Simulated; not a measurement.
# AlGaN2 (P3m1): Ga_i (6-fold void), q = 0

Wanted: the geometry of Ga_i (6-fold void) at charge 0 in AlGaN2 (P3m1), and the states that it brings. We take a cell of 72 host atoms with 1 Ga put in.

Main program and level: unnamed code; plane-wave PAW DFT, PBEsol; relaxation and single points of a defect supercell.

**1. Set-up**

The cell holds 73 atoms: 18 Al, 19 Ga and 36 N. Cell: a = 9.440 Å, b = 9.440 Å, c = 10.193 Å, α = 90.0°, β = 90.0°, γ = 120.0°. It derives from AlGaN2 (space group P3m1). Nearest the centre at fractional (0.111, 0.222, 0.152): Ga73 at 0.00 Å, N51 at 2.06 Å, N3 at 2.06 Å, N11 at 2.06 Å, Ga50 at 2.07 Å, Ga2 at 2.07 Å, Ga10 at 2.07 Å, Al5 at 2.39 Å.

Coordinates:

```xyz
73
Lattice="9.4401 0.0000 0.0000 -4.7200 8.1753 0.0000 0.0000 0.0000 10.1926" Properties=species:S:1:pos:R:3 pbc="T T T"
Al    0.0000    0.0000    5.0939
Ga    1.5733    0.9084    2.5339
N     1.5733    0.9084    0.5736
N     0.0000    0.0000    3.1959
Al    0.0000    0.0000   10.1902
Ga    1.5733    0.9084    7.6302
N     1.5733    0.9084    5.6700
N     0.0000    0.0000    8.2923
Al   -1.5733    2.7251    5.0939
Ga    0.0000    3.6335    2.5339
N     0.0000    3.6335    0.5736
N    -1.5733    2.7251    3.1959
Al   -1.5733    2.7251   10.1902
Ga    0.0000    3.6335    7.6302
N     0.0000    3.6335    5.6700
N    -1.5733    2.7251    8.2923
Al   -3.1467    5.4502    5.0939
Ga   -1.5733    6.3586    2.5339
N    -1.5733    6.3586    0.5736
N    -3.1467    5.4502    3.1959
Al   -3.1467    5.4502   10.1902
Ga   -1.5733    6.3586    7.6302
N    -1.5733    6.3586    5.6700
N    -3.1467    5.4502    8.2923
Al    3.1467    0.0000    5.0939
Ga    4.7200    0.9084    2.5339
N     4.7200    0.9084    0.5736
N     3.1467    0.0000    3.1959
Al    3.1467    0.0000   10.1902
Ga    4.7200    0.9084    7.6302
N     4.7200    0.9084    5.6700
N     3.1467    0.0000    8.2923
Al    1.5733    2.7251    5.0939
Ga    3.1467    3.6335    2.5339
N     3.1467    3.6335    0.5736
N     1.5733    2.7251    3.1959
Al    1.5733    2.7251   10.1902
Ga    3.1467    3.6335    7.6302
N     3.1467    3.6335    5.6700
N     1.5733    2.7251    8.2923
Al    0.0000    5.4502    5.0939
Ga    1.5733    6.3586    2.5339
N     1.5733    6.3586    0.5736
N     0.0000    5.4502    3.1959
Al    0.0000    5.4502   10.1902
Ga    1.5733    6.3586    7.6302
N     1.5733    6.3586    5.6700
N     0.0000    5.4502    8.2923
Al    6.2934    0.0000    5.0939
Ga    7.8667    0.9084    2.5339
N     7.8667    0.9084    0.5736
N     6.2934    0.0000    3.1959
Al    6.2934    0.0000   10.1902
Ga    7.8667    0.9084    7.6302
N     7.8667    0.9084    5.6700
N     6.2934    0.0000    8.2923
Al    4.7200    2.7251    5.0939
Ga    6.2934    3.6335    2.5339
N     6.2934    3.6335    0.5736
N     4.7200    2.7251    3.1959
Al    4.7200    2.7251   10.1902
Ga    6.2934    3.6335    7.6302
N     6.2934    3.6335    5.6700
N     4.7200    2.7251    8.2923
Al    3.1467    5.4502    5.0939
Ga    4.7200    6.3586    2.5339
N     4.7200    6.3586    0.5736
N     3.1467    5.4502    3.1959
Al    3.1467    5.4502   10.1902
Ga    4.7200    6.3586    7.6302
N     4.7200    6.3586    5.6700
N     3.1467    5.4502    8.2923
Ga    0.0000    1.8167    1.5518
```

The host's dielectric constants go in as inputs: (5.11, 5.11, 5.28) for the electrons alone, (9.11, 9.11, 10.27) with the ions, from a response run on this crystal (DFPT, PBEsol) at that run's own cell.

The cell's shortest repeat is 9.4 Å.

The total moment is held at 1 μB.

**2. Geometry, PBEsol**

Each atom starts 0.05 Å or so off its site in a random direction: a symmetric start keeps its symmetry, and would miss off-centre moves and Jahn–Teller distortions. Forces are taken at one point at (¼, ¼, ¼). The electron count is odd, so at least one spin is unpaired; this run locks the moment at 1 μB.

Contents of q0_M1.relax/input.yaml:

```yaml
crystal:
  lattice:
    - [3.14668549, 0.0, 0.0]
    - [-1.57334275, 2.72510957, 0.0]
    - [0.0, 0.0, 5.09631801]
  atoms:
    - { symbol: Al, position: [0.0, 0.0, 0.99952902] }
    - { symbol: Ga, position: [0.66666667, 0.33333333, 0.4972043] }
    - { symbol: "N", position: [0.66666667, 0.33333333, 0.11255905] }
    - { symbol: "N", position: [0.0, 0.0, 0.62710764] }
  supercell: [3, 3, 2]
  defects:
    - { interstitial: { symbol: Ga, position: [0.111111, 0.222222, 0.152244] } }
basis:
  ecutwfc: 420
  xc_grid: 2
hamiltonian:
  xc: pbesol
kpoints:
  mp_grid: { grid: [1, 1, 1], shift: [0.25, 0.25, 0.25] }
magnetization:
  spin_polarized: true
  initial_magnetization: 1
  spin_locking: { lock_magnetization: hard }
scf:
  occupations: { method: fixed }
  max_iter: 80
output:
  forces: true
  charged_corrections: { epsilon: [5.11, 5.11, 5.28], static_epsilon: [9.11, 9.11, 10.27] }
relax:
  f_tol: 0.02
  max_steps: 80
  random_displacement: { amplitude: 0.05, seed: 456 }
checkpoint:
  write: "../q0_M1.relax.run"
  compress: false
  write_wavefunctions: true
  write_every: 100000
```

Run with:

```console
dft run input.yaml --threads 4 --pin off --max-ram 7536MiB --backend cpu --events-out ev --progress --plain --runs-dir out
```

Numbers of over 12 decimals in the logs are rounded to 6 here.

The log of the run:

```text
[... repeated set-up lines and file paths are left out, and long positions are rounded to six places ...]
Engine: dft, aarch64-unknown-linux-gnu
Pseudopotentials: kind: paw
Pseudopotential: Al, paw, valence charge 3, recommended cutoff 420 eV (normal), Al.paw
Pseudopotential: Ga, paw, valence charge 13, recommended cutoff 420 eV (normal), Ga.paw
Pseudopotential: N, paw, valence charge 5, recommended cutoff 420 eV (normal), N.paw
Functional definition: PBEsol
  exchange = pbesol_x
  correlation = pbesol_c
Crystal: 73 atoms, lattice volume = 786.622 Å³
Basis set: ecut = 420 eV, 15335 PW (Γ), exchange–correlation on 128×128×144 points (8 copies of the dense FFT grid, shifted against one another)
Bands: 314, of which v1, the nominal top of the filled ones, is band 241 counted from 1 (240 counted from 0)
Symmetry: 1 space group operations
k-points: 1
Non-local potential: Al, projectors of the file, l = 0: 2, l = 1: 2, l = 2: 1
Non-local potential: Ga, projectors of the file, l = 0: 2, l = 1: 2, l = 2: 3, l = 3: 1
Non-local potential: N, projectors of the file, l = 0: 2, l = 1: 2, l = 2: 1
PAW form: soft (Blöchl's): semilocal exchange-correlation on the pseudo side does not see the compensation charge
PAW frozen core: Al, regenerated for the run's functional, and the local potential with it (the file was generated under x = pbe(κ = 0.804, μ = 0.219515), c = pbe(β = 0.066725))
PAW frozen core: Ga, regenerated for the run's functional, and the local potential with it (the file was generated under x = pbe(κ = 0.804, μ = 0.219515), c = pbe(β = 0.066725))
PAW frozen core: N, regenerated for the run's functional, and the local potential with it (the file was generated under x = pbe(κ = 0.804, μ = 0.219515), c = pbe(β = 0.066725))
PAW one-centre angular grid: Al, 110 points (default); XC on 64 Gauss nodes
PAW one-centre angular grid: Ga, 590 points (default); XC on 64 Gauss nodes
PAW one-centre angular grid: N, 110 points (default); XC on 64 Gauss nodes
Initial density: superposition of atomic densities (chi_scale 0.1, normalization cell, long waves kept (reshape's long-wave potential 0.31 eV rms))
Starting moments: Σ|m| = 1 μB on 73 of 73 sites
Initial wavefunctions: pseudopotential atomic-orbital guess
Functional: x = pbesol(κ = 0.804, μ = 0.123457), c = pbesol(β = 0.046)
SCF iter   1: F=—  HF=-94280.638727 eV  |F-HF|=—  |Δ(HF+E_count)|=         —  Δρ=5.63e-2 (↑5.60e-2 ↓5.63e-2)  dr2=1.11e2  dr2_m=8.42e-2  M=1.000 μB ∫|m|=1.017 μB  β_m=0.30  ethr=3.10e-3  ⟨swp⟩=4.0  Hψ=2062  notcnv=0  defer=140
preconditioner: auto → Resta (q_TF=auto, 2.514 Å⁻¹)  ε∞=4.1  [insulator: Δε(μ)=0.146 eV  Ē_g=16.570 eV  n_scr=212 (ndim 8)  ℏωp=29.0 eV  f_vac=0.000  ε∞_Penn≈4.1]
spin=Collinear: Resta preconditioning applied to the charge; magnetization (m = ρ↑ − ρ↓) channel mixes plain (no charge-response kernel on spin).
SCF iter   2: F=—  HF=-94257.015492 eV  |F-HF|=—  |Δ(HF+E_count)|=    2.36e1  Δρ=3.15e-2 (↑3.09e-2 ↓3.15e-2)  dr2=3.33e1  dr2_m=2.80e-2  M=1.000 μB ∫|m|=1.014 μB  β_m=0.46  ethr=3.10e-3  ⟨swp⟩=3.0  Hψ=1142  notcnv=0  defer=140
SCF iter   3: F=—  HF=-94247.601780 eV  |F-HF|=—  |Δ(HF+E_count)|=    9.41e0  Δρ=1.13e-2 (↑1.10e-2 ↓1.13e-2)  dr2=2.57e0  dr2_m=5.74e-3  M=1.000 μB ∫|m|=1.041 μB  β_m=0.66  ethr=3.10e-3  ⟨swp⟩=3.0  Hψ=943  notcnv=0  defer=139
SCF iter   4: F=—  HF=-94246.983133 eV  |F-HF|=—  |Δ(HF+E_count)|=   6.19e-1  Δρ=2.75e-3 (↑2.75e-3 ↓2.39e-3)  dr2=2.16e-1  dr2_m=1.55e-3  M=1.000 μB ∫|m|=1.050 μB  β_m=0.66  ethr=5.34e-4  ⟨swp⟩=3.0  Hψ=1129  notcnv=0  defer=142
SCF iter   5: F=—  HF=-94246.973302 eV  |F-HF|=—  |Δ(HF+E_count)|=   9.83e-3  Δρ=1.09e-3 (↑1.09e-3 ↓1.07e-3)  dr2=2.91e-2  dr2_m=1.22e-4  M=1.000 μB ∫|m|=1.054 μB  β_m=0.70  ethr=4.49e-5  ⟨swp⟩=3.0  Hψ=982  notcnv=0  defer=143
SCF iter   6: F=—  HF=-94246.976682 eV  |F-HF|=—  |Δ(HF+E_count)|=   3.38e-3  Δρ=4.37e-4 (↑4.37e-4 ↓3.87e-4)  dr2=4.56e-3  dr2_m=7.69e-5  M=1.000 μB ∫|m|=1.057 μB  β_m=0.75  ethr=6.04e-6  ⟨swp⟩=2.5  Hψ=980  notcnv=0  defer=143
SCF iter   7: F=—  HF=-94246.978056 eV  |F-HF|=—  |Δ(HF+E_count)|=   1.37e-3  Δρ=1.55e-4 (↑1.53e-4 ↓1.55e-4)  dr2=7.44e-4  dr2_m=3.35e-6  M=1.000 μB ∫|m|=1.059 μB  β_m=0.67  ethr=9.48e-7  ⟨swp⟩=2.0  Hψ=1111  notcnv=0  defer=143
SCF iter   8: F=—  HF=-94246.977985 eV  |F-HF|=—  |Δ(HF+E_count)|=   7.09e-5  Δρ=4.94e-5 (↑4.94e-5 ↓4.52e-5)  dr2=6.09e-5  dr2_m=1.67e-6  M=1.000 μB ∫|m|=1.060 μB  β_m=0.81  ethr=1.55e-7  ⟨swp⟩=2.0  Hψ=974  notcnv=0  defer=143
SCF iter   9: F=—  HF=-94246.978018 eV  |F-HF|=—  |Δ(HF+E_count)|=   3.30e-5  Δρ=2.06e-5 (↑2.06e-5 ↓2.00e-5)  dr2=1.27e-5  dr2_m=1.30e-7  M=1.000 μB ∫|m|=1.060 μB  β_m=0.75  ethr=2.08e-9  ⟨swp⟩=4.0  Hψ=2077  notcnv=0
SCF iter  10: F=-94246.978015 eV  HF=-94246.978018 eV  |F-HF|=3.15e-6  |Δ(HF+E_count)|=   3.02e-7  Δρ=9.47e-6 (↑9.29e-6 ↓9.47e-6)  dr2=2.63e-6  dr2_m=1.06e-8  M=1.000 μB ∫|m|=1.060 μB  ethr=2.08e-9  ⟨swp⟩=4.0  Hψ=2075  notcnv=0
SCF 1 converged in 10 iterations: F = -94246.978015 eV  dr2 = 2.63e-6
  greatest PAW one-centre occupation: 0.997 electrons in one spin orbital (limit 2), on the Ga atom at site 72 (counted from 0), in its partial waves of l = 2
relax step   1: F+E_penalty+E_count = -94246.97801496 eV  Δ(F+E_penalty+E_count) = +0.000e0 eV  max|allowed force component| = 6.639e0 eV/Å  Δτ_max = 0.0000 Å  (10 SCF iters, dr2 threshold 1.00e-5 eV, accepted)
[... the SCF cycles and remarks between the steps are left out from here to the last step ...]
relax step   2: F+E_penalty+E_count = -94251.07525302 eV  Δ(F+E_penalty+E_count) = -4.097e0 eV  max|allowed force component| = 2.194e0 eV/Å  Δτ_max = 0.1398 Å  (7 SCF iters, dr2 threshold 1.00e-4 eV, accepted)
relax step   3: F+E_penalty+E_count = -94252.91274223 eV  Δ(F+E_penalty+E_count) = -1.837e0 eV  max|allowed force component| = 1.543e0 eV/Å  Δτ_max = 0.2000 Å  (7 SCF iters, dr2 threshold 1.00e-4 eV, accepted)
relax step   4: F+E_penalty+E_count = -94253.38791574 eV  Δ(F+E_penalty+E_count) = -4.752e-1 eV  max|allowed force component| = 6.528e-1 eV/Å  Δτ_max = 0.2000 Å  (7 SCF iters, dr2 threshold 1.00e-4 eV, accepted)
relax step   5: F+E_penalty+E_count = -94253.62618449 eV  Δ(F+E_penalty+E_count) = -2.383e-1 eV  max|allowed force component| = 4.349e-1 eV/Å  Δτ_max = 0.2000 Å  (7 SCF iters, dr2 threshold 7.63e-5 eV, accepted)
relax step   6: F+E_penalty+E_count = -94253.66403352 eV  Δ(F+E_penalty+E_count) = -3.785e-2 eV  max|allowed force component| = 6.735e-1 eV/Å  Δτ_max = 0.2000 Å  (6 SCF iters, dr2 threshold 3.39e-5 eV, accepted)
relax step   7: F+E_penalty+E_count = -94253.72323931 eV  Δ(F+E_penalty+E_count) = -5.921e-2 eV  max|allowed force component| = 2.524e-1 eV/Å  Δτ_max = 0.1511 Å  (5 SCF iters, dr2 threshold 1.00e-4 eV, accepted)
relax step   8: F+E_penalty+E_count = -94253.74716406 eV  Δ(F+E_penalty+E_count) = -2.392e-2 eV  max|allowed force component| = 5.717e-2 eV/Å  Δτ_max = 0.0806 Å  (6 SCF iters, dr2 threshold 8.95e-6 eV, accepted)
relax step   9: F+E_penalty+E_count = -94253.74859666 eV  Δ(F+E_penalty+E_count) = -1.433e-3 eV  max|allowed force component| = 5.866e-2 eV/Å  Δτ_max = 0.0163 Å  (7 SCF iters, accepted)
relax step  10: F+E_penalty+E_count = -94253.74913600 eV  Δ(F+E_penalty+E_count) = -5.393e-4 eV  max|allowed force component| = 4.355e-2 eV/Å  Δτ_max = 0.0069 Å  (6 SCF iters, accepted)
relax step  11: F+E_penalty+E_count = -94253.74941768 eV  Δ(F+E_penalty+E_count) = -2.817e-4 eV  max|allowed force component| = 5.690e-3 eV/Å  Δτ_max = 0.0040 Å  (5 SCF iters, dr2 threshold 1.05e-6 eV, accepted)
iter 1 solved again at ethr=3.31e-11 eV; its pass at ethr=3.10e-3 eV (dr2=1.59e-7 eV) is discarded
SCF iter   1: F=—  HF=-94253.749418 eV  |F-HF|=—  |Δ(HF+E_count)|=         —  Δρ=2.26e-6 (↑2.26e-6 ↓2.22e-6)  dr2=1.60e-7  dr2_m=8.09e-10  M=1.000 μB ∫|m|=1.113 μB  β_m=0.30  ethr=3.31e-11  ⟨swp⟩=1.0  Hψ=1418  notcnv=0  defer=139
SCF iter   2: F=-94253.749418 eV  HF=-94253.749418 eV  |F-HF|=1.39e-8  |Δ(HF+E_count)|=   3.38e-8  Δρ=1.14e-6 (↑1.14e-6 ↓1.07e-6)  dr2=3.91e-8  dr2_m=3.77e-10  M=1.000 μB ∫|m|=1.113 μB  ethr=2.08e-11  ⟨swp⟩=2.0  Hψ=1597  notcnv=0
SCF 12 converged in 2 iterations: F = -94253.749418 eV  dr2 = 3.91e-8
relax step  12: F+E_penalty+E_count = -94253.74941777 eV  Δ(F+E_penalty+E_count) = -8.664e-8 eV  max|allowed force component| = 5.686e-3 eV/Å  Δτ_max = 0.0000 Å  (2 SCF iters, accepted)
NSCF: frozen V_eff on 1 k-points
the band table was solved once a step of the walk had ended and its energy, with any forces and stress, was formed, with the checks that follow a solve (2730 applications of the Hamiltonian). They found nothing against the state; [...]
SCF converged after 2 iterations
Magnetization: 1.0000 μB (241.0000 up, 240.0000 down)
Absolute magnetization: 1.1059 μB (∫|ρ↑−ρ↓|, with the PAW one-centre terms)
Spin contamination: 0.0023 ħ² per cell (⟨S²⟩ above its minimum at these occupations)
Per-site moments (μB) at R_I (Å): [(0.00141952, 0.764512), (-0.000328902, 0.790279), (-0.00234309, 0.805859), [... 70 left out ...]
Free energy (F): -94253.749418 eV
Harris-Foulkes:  -94253.749418 eV  (|F-HF|=1.39e-8)
Internal energy: -94253.749418 eV  (E = F + TS)
E sigma→0 (E₀):  -94253.749418 eV
Fermi energy:    11.805695 (↑ 11.805695, ↓ 10.474857) eV
--- Per-component energies (eV) ---
  E_band       = 78.942160
  E_kinetic    = 7443.074170
  E_local      = -47908.139807  (includes V_loc(G=0)·N_el)
  E_nonlocal   = 9988.497460
  E_hartree    = 21829.170764
  E_xc         = -4194.121289
  E_vxc        = -4420.813719  (∫ρ·V_xc dr)
  E_paw        = -49707.553277  (= ΣΔE_a)
  E_vpaw       = -8682.017024  (= ΣTr[D̂ρ^β])
  E_aug_tail   = 0.001828  (compensation charges beyond the density's cutoff)
  E_ewald      = -31722.431905
  E_core_change = 17.752639  (= ΣΔE_core)
  E_smearing   = -0.000000  (= −TS)
  E_closure    = 0.000000  (closes the sum)
  Σ components = -94253.749418   (vs F -94253.749418, Δ=0.00e0)
--- Forces (eV/Å), atoms counted from 1 ---
  atom   1  Al    -0.00005479    -0.00029089     0.00194241
  atom   2  Ga     0.00525933    -0.00270815     0.00045561
  atom   3  N     -0.00381275     0.00333530     0.00185242
  [... 1 atom left out ...]
  atom   5  Al     0.00161762    -0.00091062    -0.00258377
  [... 4 atoms left out ...]
  atom  10  Ga    -0.00301102     0.00158408    -0.00000905
  atom  11  N     -0.00311169     0.00089603     0.00277706
  [... 1 atom left out ...]
  atom  13  Al     0.00075144     0.00093342    -0.00464313
  [... 23 atoms left out ...]
  atom  37  Al     0.00379875    -0.00196481    -0.00120914
  [... 12 atoms left out ...]
  atom  50  Ga     0.00134313     0.00438977     0.00369436
  atom  51  N     -0.00059313     0.00119314     0.00407829
  [... 21 atoms left out ...]
  atom  73  Ga     0.00153072     0.00092607     0.00180709
  max |Σ_I F_I| component: 5.51e-5 eV/Å
--- Band table (eV) ---
  k-point 0 ↑: bands = ["-6.8709", "-6.6250", "-6.5897", "-6.5027", [... 306 left out ...] "18.0052", "18.0312", "18.0628", "18.1183"]
  k-point 0 ↓: bands = ["-6.8568", "-6.6105", "-6.5836", "-6.4879", [... 306 left out ...] "18.0249", "18.0503", "18.0757", "18.1362"]
--- Relaxed structure (12 steps of the walk, 12 accepted, 0 SCFs on fresh bases) ---
  F+E_penalty+E_count = -94253.74941777 eV   max|allowed force component| = 5.686e-3 eV/Å
  atoms:
    - { symbol: Al, position: [0.002498, -0.005742, 0.512377] }
    - { symbol: Ga, position: [0.224024, 0.109845, 0.259752] }
    - { symbol: N, position: [0.218930, 0.114708, 0.055144] }
    [... 1 atom left out ...]
    - { symbol: Al, position: [-0.004901, -0.009136, 0.985135] }
    [... 4 atoms left out ...]
    - { symbol: Ga, position: [0.221321, 0.439374, 0.292912] }
    - { symbol: N, position: [0.210152, 0.436448, 0.005558] }
    [... 1 atom left out ...]
    - { symbol: Al, position: [-0.012823, 0.346009, 0.957506] }
    [... 23 atoms left out ...]
    - { symbol: Al, position: [0.342615, 0.338441, 0.985135] }
    [... 12 atoms left out ...]
    - { symbol: Ga, position: [0.894127, 0.112221, 0.292844] }
    - { symbol: N, position: [0.896827, 0.122914, 0.005488] }
    [... 21 atoms left out ...]
    - { symbol: Ga, position: [0.087661, 0.245878, 0.129739] }
```

The job ended after 4.7 min (4 threads of Arm Neoverse V1, shared host; peak memory 2.8 GiB; 18 min of CPU time).

Step by step:

```csv
step,energy less that of the first step (eV),largest force component (eV/Å)
1,0.0000,6.6392
2,-4.0972,2.1943
3,-5.9347,1.5426
4,-6.4099,0.6528
5,-6.6482,0.4349
6,-6.6860,0.6735
7,-6.7452,0.2524
8,-6.7691,0.0572
9,-6.7706,0.0587
10,-6.7711,0.0435
11,-6.7714,0.0057
12,-6.7714,0.0057
```

The atoms that moved most (Å, from the sites as typed, ahead of the random displacement, the mean shift of all atoms taken out):

```csv
atom,dx,dy,dz,length
N51,0.017,0.097,-0.518,0.527
N11,-0.078,-0.065,-0.517,0.527
Al13,-0.183,0.104,-0.431,0.480
Ga10,0.013,-0.041,0.451,0.453
Ga50,0.042,0.009,0.451,0.453
Ga73,-0.335,0.194,-0.230,0.450
N12,-0.119,0.066,0.356,0.381
N16,-0.068,0.039,-0.365,0.374
```

The largest force component ends at 0.0057 eV/Å, within the tolerance of 0.02 eV/Å. The energy fell by 6.77 eV, counted from the randomly displaced start.

Neighbours of Ga73 at the end:

```csv
atom,distance (Å)
N11,2.024
N51,2.026
N3,2.276
Ga50,2.321
Ga10,2.322
Al13,2.402
Al37,2.574
Al5,2.574
Ga2,2.591
```

[end of part 1 of 2]

[Logs are printed without paths, hosts, clocks, repeated set-up lines and the standing remarks that a program may print on its own settings, such as how far it seeks lower states.]

[Hosts, paths, dates, database ids (printed as entryN), source tags and the programs' standing remarks are cut or masked in the printed files.]

[A defect's name tells the site on which it was built; relaxed atoms can leave that site.]

[For some hosts the program warned that the k-mesh of the response run may be too coarse for force constants and the static dielectric constant; such warnings are not shown here.]
